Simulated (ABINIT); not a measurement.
# SiC (F-43m): G0W0 in ABINIT against the wavefunction cutoff in GW, part 2 of 2

How does the gap of SiC (F-43m) converge in the wavefunction cutoff in GW?

ABINIT 10.8.3; PBE and many-body steps on it, plane waves. Known limits of the many-body steps: not at the basis limit.

So far. Step 2 (Screening, 6×6×6 mesh, 19 bands, screening to 130.6 eV): Local fields lower ε∞ by 8 %. Step 5 (18.5 Ha): The gap on the mesh goes from 1.36 eV to 1.88 eV, a correction of +0.52 eV.

**6. Screening, 6×6×6 mesh, 19 bands, screening to 130.6 eV**

This step: RPA screening on PBE, plane waves, norm-conserving pseudopotentials.

Contents of run.abi:

```
acell 3*1.0 Angstrom
rprim 
  -0.000000000000 2.179000000000 2.179000000000
  2.179000000000 -0.000000000000 2.179000000000
  2.179000000000 2.179000000000 -0.000000000000
ntypat 2
znucl 14 6
natom 2
typat 1 2
xred 
  0.000000000000 0.000000000000 0.000000000000
  0.250000000000 0.250000000000 0.250000000000
pp_dirpath "pseudos"
pseudos "Si.upf, C.upf"
ecut 37
ngkpt 6 6 6
nshiftk 1
shiftk 0 0 0
kptopt 1
chksymbreak 0
istwfk *1
occopt 1
irdwfk 1
optdriver 3
nband 19
ecuteps 4.8
inclvkb 2
awtr 1
symchi 1
ecutwfn 27.8
indata_prefix "in"
outdata_prefix "out"
tmpdata_prefix "tmp"
```

Started as:

```bash
$ OMP_NUM_THREADS=1 mpirun -n 4 abinit run.abi > log
```

Output:

```text
.Version 10.8.3 of ABINIT. v10.8.2 released Aug 2026.

 Symmetries : space group F-4 3 m (#216); Bravais cF (face-center cubic)
[... echo of the input left out ...]
== DATASET  1 ==================================================================
-   mpi_nproc: 4, omp_nthreads: 1 (-1 if OMP is not activated)

--- !DatasetInfo
iteration_state: {dtset: 1, }
dimensions: {natom: 2, nkpt: 16, mband: 19, nsppol: 1, nspinor: 1, nspden: 1, mpw: 1002, }
cutoff_energies: {ecut:  27.8, pawecutdg:  -1.0, }
[...]
--------------------------------------------------------------------------------
[... chi0 elements left out ...]
 For q-point:  0.000010 0.000020 0.000030
  dielectric constant =   7.0775
  dielectric constant without local fields =   7.7301

  Average fulfillment of the sum rule on Im[epsilon] for q-point    1 :     39.73  [%]
[... wings left out ...]
  q-point number  2        q = ( 0.166667, 0.000000, 0.000000) [r.l.u.]
--------------------------------------------------------------------------------
[... chi0 elements left out ...]
  Average fulfillment of the sum rule on Im[epsilon] for q-point    2 :     80.25  [%]

 [... 14 further q-points ...]
```

Elapsed: 3 s, on 4 MPI ranks of Arm Neoverse V2, shared host; peak memory 0.22 GiB.

This step gave:

```
ε∞ with local fields, on this mesh, along the program's q direction : 7.077
the same without local fields                                       : 7.730
plasma frequency                                                    : 23.09 eV
plane waves in the screening matrix                                 : 65
```

**7. 27.8 Ha**

This step: G0W0 on PBE, plane waves, norm-conserving pseudopotentials.

Changes to run.abi since step 6:

```diff
@@ -23,8 +23,17 @@
 irdwfk 1
-optdriver 3
+optdriver 4
 nband 19
+gwcalctyp 0
+ecutsigx 27.8
+symsigma 1
+nkptgw 2
+kptgw 
+  0.0000000000 0.0000000000 0.0000000000
+  0.5000000000 0.5000000000 0.0000000000
+bdgw 
+  2 8
+  3 6
 ecuteps 4.8
-inclvkb 2
-awtr 1
-symchi 1
+irdscr 1
+ppmodel 1
 ecutwfn 27.8
```

Output:

```text
.Version 10.8.3 of ABINIT. v10.8.2 released Aug 2026.

 Symmetries : space group F-4 3 m (#216); Bravais cF (face-center cubic)
[... echo of the input left out ...]
== DATASET  1 ==================================================================
-   mpi_nproc: 4, omp_nthreads: 1 (-1 if OMP is not activated)

--- !DatasetInfo
iteration_state: {dtset: 1, }
dimensions: {natom: 2, nkpt: 16, mband: 19, nsppol: 1, nspinor: 1, nspden: 1, mpw: 1002, }
cutoff_energies: {ecut:  27.8, pawecutdg:  -1.0, }
[...]
Band     E0 <VxcDFT>   SigX SigC(E0)      Z dSigC/dE  Sig(E)    E-E0       E
[...]
5   8.196 -10.505  -6.372  -3.338   0.824  -0.213  -9.850   0.655   8.851
        6  11.168 -10.770  -5.961  -3.727   0.827  -0.209  -9.875   0.895  12.063

== END DATASET(S) ==============================================================
================================================================================

 -outvars: echo values of variables after computation  --------
           etotal      0.0000000000E+00
            nband          19
             nkpt          16
          spgroup         216
 [... the other variables as echoed above ...]

 Calculation completed.
```

The job ended after 1.9 s (4 MPI ranks; peak memory 0.1 GiB; 7.3 s of CPU time).

Numbers from this step:

```yaml
g0w0_gap_on_the_points_computed: 1.894 eV
starting_gap_on_the_mesh: 1.361 eV
k_of_the_valence_top: 0, 0, 0
k_of_the_conduction_bottom: 0.5, 0.5, 0
least_direct_g0w0_gap_on_the_computed_points: 5.533 eV
```

Against the run before, the gap moves by +0.013 eV.

**8. Screening, 6×6×6 mesh, 19 bands, screening to 130.6 eV**

This step: RPA screening on PBE, plane waves, norm-conserving pseudopotentials.

Changes to run.abi since step 7:

```diff
@@ -23,18 +23,8 @@
 irdwfk 1
-optdriver 4
+optdriver 3
 nband 19
-gwcalctyp 0
-ecutsigx 27.8
-symsigma 1
-nkptgw 2
-kptgw 
-  0.0000000000 0.0000000000 0.0000000000
-  0.5000000000 0.5000000000 0.0000000000
-bdgw 
-  2 8
-  3 6
 ecuteps 4.8
-irdscr 1
-ppmodel 1
-ecutwfn 27.8
+inclvkb 2
+awtr 1
+symchi 1
 indata_prefix "in"
```

Output:

```text
.Version 10.8.3 of ABINIT. v10.8.2 released Aug 2026.

 Symmetries : space group F-4 3 m (#216); Bravais cF (face-center cubic)
[... echo of the input left out ...]
== DATASET  1 ==================================================================
-   mpi_nproc: 4, omp_nthreads: 1 (-1 if OMP is not activated)

--- !DatasetInfo
iteration_state: {dtset: 1, }
dimensions: {natom: 2, nkpt: 16, mband: 19, nsppol: 1, nspinor: 1, nspden: 1, mpw: 1524, }
cutoff_energies: {ecut:  37.0, pawecutdg:  -1.0, }
[...]
--------------------------------------------------------------------------------
[... chi0 elements left out ...]
 For q-point:  0.000010 0.000020 0.000030
  dielectric constant =   7.0761
  dielectric constant without local fields =   7.7285

  Average fulfillment of the sum rule on Im[epsilon] for q-point    1 :     39.73  [%]
[... wings left out ...]
  q-point number  2        q = ( 0.166667, 0.000000, 0.000000) [r.l.u.]
--------------------------------------------------------------------------------
[... chi0 elements left out ...]
  Average fulfillment of the sum rule on Im[epsilon] for q-point    2 :     80.25  [%]

 [... 14 further q-points ...]
```

Elapsed: 5.6 s, on 4 MPI ranks; peak memory 0.43 GiB; 22 s of CPU time.

Numbers from this step:

| Property | Result |
| --- | --- |
| ε∞ with local fields, on this mesh, along the program's q direction | 7.076 |
| the same without local fields | 7.729 |
| plasma frequency | 23.09 eV |
| plane waves in the screening matrix | 65 |

**9. 37 Ha**

This step: G0W0 on PBE, plane waves, norm-conserving pseudopotentials.

Changes to run.abi since step 8:

```diff
@@ -23,8 +23,17 @@
 irdwfk 1
-optdriver 3
+optdriver 4
 nband 19
+gwcalctyp 0
+ecutsigx 37
+symsigma 1
+nkptgw 2
+kptgw 
+  0.0000000000 0.0000000000 0.0000000000
+  0.5000000000 0.5000000000 0.0000000000
+bdgw 
+  2 8
+  3 6
 ecuteps 4.8
-inclvkb 2
-awtr 1
-symchi 1
+irdscr 1
+ppmodel 1
 indata_prefix "in"
```

Output:

```text
.Version 10.8.3 of ABINIT. v10.8.2 released Aug 2026.

 Symmetries : space group F-4 3 m (#216); Bravais cF (face-center cubic)
[... echo of the input left out ...]
== DATASET  1 ==================================================================
-   mpi_nproc: 4, omp_nthreads: 1 (-1 if OMP is not activated)

--- !DatasetInfo
iteration_state: {dtset: 1, }
dimensions: {natom: 2, nkpt: 16, mband: 19, nsppol: 1, nspinor: 1, nspden: 1, mpw: 1524, }
cutoff_energies: {ecut:  37.0, pawecutdg:  -1.0, }
[...]
Band     E0 <VxcDFT>   SigX SigC(E0)      Z dSigC/dE  Sig(E)    E-E0       E
[...]
5   8.196 -10.505  -6.372  -3.338   0.824  -0.213  -9.850   0.655   8.852
        6  11.168 -10.770  -5.961  -3.727   0.828  -0.208  -9.875   0.895  12.064

== END DATASET(S) ==============================================================
================================================================================

 -outvars: echo values of variables after computation  --------
           etotal      0.0000000000E+00
            nband          19
             nkpt          16
          spgroup         216
 [... the other variables as echoed above ...]

 Calculation completed.
```

Run time: 2.1 s. Hardware: 4 MPI ranks; peak memory 0.12 GiB.

This step gave:

| Item | Value |
| --- | --- |
| G0W0 gap on the points computed | 1.898 eV |
| starting gap on the mesh | 1.361 eV |
| k of the valence top | 0, 0, 0 |
| k of the conduction bottom | 0.5, 0.5, 0 |
| least direct G0W0 gap on the computed points | 5.536 eV |

Against the run before, the gap moves by +0.004 eV.

**10. The runs together**

Times are wall times on 4 MPI ranks of Arm Neoverse V2, shared host, good to a factor of about two. A run's time includes the screening step that it read.

```tsv
run	mesh	bands	screening cutoff (eV)	DFT gap (eV)	gap on the mesh (eV)	direct (eV)	ε∞ used	time
11.1 Ha	6×6×6	19	130.6	1.361	1.833	5.494	7.16	4.2 s
18.5 Ha	6×6×6	19	130.6	1.361	1.881	5.525	7.09	5.4 s
27.8 Ha	6×6×6	19	130.6	1.361	1.894	5.533	7.08	4.9 s
37 Ha	6×6×6	19	130.6	1.361	1.898	5.536	7.08	7.7 s
```

**11. Results**

- 11.1 Ha: 1.833 eV
- 18.5 Ha: 1.881 eV
- 27.8 Ha: 1.894 eV
- 37 Ha: 1.898 eV
- known limits: not at the basis limit

In words: The setting moved: wavefunction cutoff in GW. From 11.1 Ha to 37 Ha the gap moves by +0.07 eV. It holds to 0.03 eV from 18.5 Ha on. Bands and screening cutoff are coupled, so a series along one setting does not show full convergence. The exchange cutoff follows the wavefunction cutoff here. Bands and cutoff are finite, so the gap is not at the basis limit. The miss can reach some tenths of an eV and take either sign; the mesh is an error of its own. In the G0W0 runs levels were corrected at 2 k points alone, so a gap called «on the mesh» is the least over those, and an edge elsewhere would be missed.

[Paths, hosts, dates, memory and timing lines, banners, echoed tables and standing remarks are left out of the program output.]

[Logs are printed without paths, hosts, clocks, repeated set-up lines and the standing remarks that a program may print on its own settings, such as how far it seeks lower states.]

[Runs of the session that timed out or met a known fault of the program may be left out.]

[Hosts, paths, dates, database ids (printed as entryN), source tags and the programs' standing remarks are cut or masked in the printed files.]

[G0W0 gaps are taken among the corrected bands and points alone; a level outside them can change the order at an edge.]

[Where the unnamed code stands beside ABINIT at settings called matched, ABINIT's density can come from a denser mesh and the files from another edition; pairs whose starting gaps differed by over 0.03 eV were left out, so agreement reads better than it is.]
